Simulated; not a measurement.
# HfS2 (P-3m1): modes against uniaxial strain along c, part 2 of 2

Wanted: the shifts of the zone-centre modes of HfS2 (P-3m1) with strain.

DFT PBE+D3(BJ), scalar-relativistic, plane waves, PAW; PAW set soft_1.

So far, highest optical mode at the zone centre (no LO-TO term) (cm⁻¹): step 4 (zone-centre response at rest) 331; step 6 (strain 4 %) 327.

### 8. Modes of this member: uniaxial strain of -4 % along c

The zone-centre modes follow for uniaxial strain of -4 % along c, with the response to a field.

Contents of input.yaml:

```yaml
crystal:
  lattice:
    - [3.6161886017, 0.0, 0.0]
    - [-1.8080943008, 3.131711194, 0.0]
    - [0.0, 0.0, 5.537390049]
  atoms:
    - { symbol: S, position: [0.6666666668, 0.3333333332, 0.7397567714] }
    - { symbol: S, position: [0.3333333332, 0.6666666668, 0.2602432286] }
    - { symbol: Hf, position: [0.0, 0.0, 0.0] }
kpoints:
  mp_grid: { grid: [12, 12, 8] }
hamiltonian:
  xc: pbe
  dispersion: d3bj
  pseudopotentials: { kind: paw, paw: { folder: soft_1 } }
scf:
  occupations: { method: fixed }
output:
  eigenvalues: true
phonons:
  method: dfpt
  dielectric: true
  rigid_motions: translations
```

Run with:

```bash
> dft run input.yaml --threads 4 --pin off --max-ram 10240MiB --backend cpu --events-out ev --progress --plain --runs-dir out
```

Elapsed: 2.2 min, on 4 threads of Arm Neoverse V2, shared host; peak memory 1.9 GiB; 8.6 min of CPU time.

Numbers from this step:

```yaml
sum_rule_residual_before_enforcement: 8.11e-5 eV/Å²
miss_of_the_charge_sum_rule: 0.002762 e
estimated_error_of_the_dielectric_tensor: 0.03543
estimated_error_of_the_born_charges: 0.04129 e
highest_optical_mode_at_the_zone_centre_no_lo_to_term: 337.6 cm⁻¹
lowest_optical_zone_centre_mode: 156.9 cm⁻¹
mean_high_frequency_dielectric_constant: 9.517
largest_born_charge_third_of_the_trace: 5.166 e
mean_static_dielectric_constant: 29.85
top_of_the_zone_centre_spectrum_with_the_field: 337.6 cm⁻¹
```

Without the LO-TO term. Patterns of degenerate modes are one choice out of their space. Modes at Γ, with each element's share of the kinetic energy:

| mode | frequency (cm⁻¹) | symmetry | S % | Hf % |
| --- | --- | --- | --- | --- |
| 1 | 0.0 | acoustic | 26 | 74 |
| 2 | 0.0 | acoustic | 26 | 74 |
| 3 | 0.0 | acoustic | 26 | 74 |
| 4 | 156.9 | Eu | 74 | 26 |
| 5 | 156.9 | Eu | 74 | 26 |
| 6 | 262.7 | Eg | 100 | 0 |
| 7 | 262.7 | Eg | 100 | 0 |
| 8 | 301.8 | A2u | 74 | 26 |
| 9 | 337.6 | A1g | 100 | 0 |

Transverse modes. Infrared lines, with heights relative to the strongest:

```csv
position (cm⁻¹),label,relative intensity
157,Eu,100
263,Eg,0.0
302,A2u,5.2
338,A1g,0.0
```

Without the LO-TO term the lowest optical mode is real, 157 cm⁻¹, and the highest lies at 337.6 cm⁻¹.

### 9. All members side by side

The members are set side by side, also those not shown above.

Stress is positive in compression; energies are extrapolated to zero smearing, and E0 is that at rest; the axis is the direction of the strain; the edges not held and the atoms are relaxed in each cell. State of the crystal along the series:

```csv
strain (%),stress along the axis (GPa),free strain along a (%),free strain along b (%),E - E0 (meV/atom),gap on mesh (eV),ε∞ along the axis,"ε∞ across the axis, mean",ε0 along the axis,"ε0 across the axis, mean","largest Born charge in size, a third of the trace (e)","top mode with the field, highest of q along x, y and z (cm⁻¹)"
-4,2.283,0.2915,0.2915,5.64,0.6435,6.556,11,7.401,41.08,5.166,337.6
-3,1.598,0.1923,0.1923,3.018,0.6912,6.373,10.92,7.178,41.43,5.158,335.8
-2,0.9907,0.1148,0.1148,1.273,0.742,6.183,10.84,6.949,41.73,5.149,334.1
-1,0.4597,0.05111,0.05111,0.3022,0.795,5.99,10.75,6.717,41.98,5.139,332.5
0,3.38e-4,0,0,0,0.8493,5.798,10.67,6.487,42.17,5.129,331
1,-0.3914,-0.04242,-0.04242,0.2714,0.9041,5.609,10.58,6.262,42.3,5.119,329.7
2,-0.7218,-0.07529,-0.07529,1.03,0.9478,5.424,10.49,6.04,42.36,5.107,328.5
3,-0.9967,-0.1002,-0.1002,2.195,0.992,5.245,10.4,5.827,42.37,5.096,327.5
4,-1.222,-0.1181,-0.1181,3.697,1.009,5.071,10.31,5.621,42.31,5.084,326.5
```

Without the LO-TO term; optical modes are counted from below at rest and tracked from member to member by their patterns, and modes that stay within 0.3 cm⁻¹ of each other stand once; labels, where given, are those at rest; the edges not held and the atoms are relaxed in each cell. Optical modes along the series:

```
strain (%)  optical mode 1 Eu (cm⁻¹)  optical mode 2 Eg (cm⁻¹)  optical mode 3 A2u (cm⁻¹)  optical mode 4 A1g (cm⁻¹)
        -4                     156.9                     262.7                      301.8                      337.6
        -3                     155.3                     261.1                      302.6                      335.8
        -2                     153.8                     259.6                      303.3                      334.1
        -1                     152.4                     258.3                      303.9                      332.5
         0                     151.2                     257.2                      304.5                        331
         1                     150.1                     256.2                        305                      329.7
         2                     149.2                     255.3                      305.4                      328.5
         3                     148.3                     254.5                      305.9                      327.5
         4                     147.7                     253.9                      306.3                      326.5
```

Value and slope at zero strain of a cubic (a lower polynomial where under five rows exist) through the rows within 2 % of rest. Slopes at rest:

```
              mode  frequency (cm⁻¹)  shift per percent of strain (cm⁻¹)  shift per GPa of compressive stress (cm⁻¹)
 optical mode 1 Eu             151.2                               -1.15                                        2.72
 optical mode 2 Eg             257.2                               -1.08                                        2.54
optical mode 3 A2u             304.5                                0.51                                        -1.2
optical mode 4 A1g               331                               -1.38                                        3.26
```

### 10. Results

```json
{
 "members": "9",
 "highest optical mode at the zone centre (no LO-TO term), at rest": "331.0 cm⁻¹",
 "Young’s modulus along c": "42.5 GPa",
 "optical mode 1 Eu, shift per percent": "-1.15 cm⁻¹",
 "optical mode 2 Eg, shift per percent": "-1.08 cm⁻¹",
 "optical mode 3 A2u, shift per percent": "0.51 cm⁻¹",
 "optical mode 4 A1g, shift per percent": "-1.38 cm⁻¹"
}
```

The stress changes by 0.42 GPa for each percent, a Young’s modulus of 42 GPa along c. For each percent the free edge responds with -0.05 %. The fastest shift in the table of slopes is -1.4 cm⁻¹ for each percent (optical mode 4 A1g), or 3.3 cm⁻¹ for each GPa of compressive stress. For small strain, the measured shift of a line that Raman or infrared light can see, divided by its slope, estimates the stress, if the state of stress is of this kind. For infrared-active modes these slopes hold for the transverse lines; longitudinal ones carry the field and shift otherwise. These are harmonic frequencies at zero temperature: anharmonic shifts, linewidths and thermal expansion are left out. Spin-orbit coupling is left out, which can matter for the heavy elements here. In the phonons the program holds the C6 weights of the dispersion term fixed, leaving out their change with coordination. Only the zone centre was solved, so an instability at another wavevector cannot show here.

[Logs are printed without paths, hosts, clocks, repeated set-up lines and the standing remarks that a program may print on its own settings, such as how far it seeks lower states.]

[Hosts, paths, dates, database ids (printed as entryN), source tags and the programs' standing remarks are cut or masked in the printed files.]
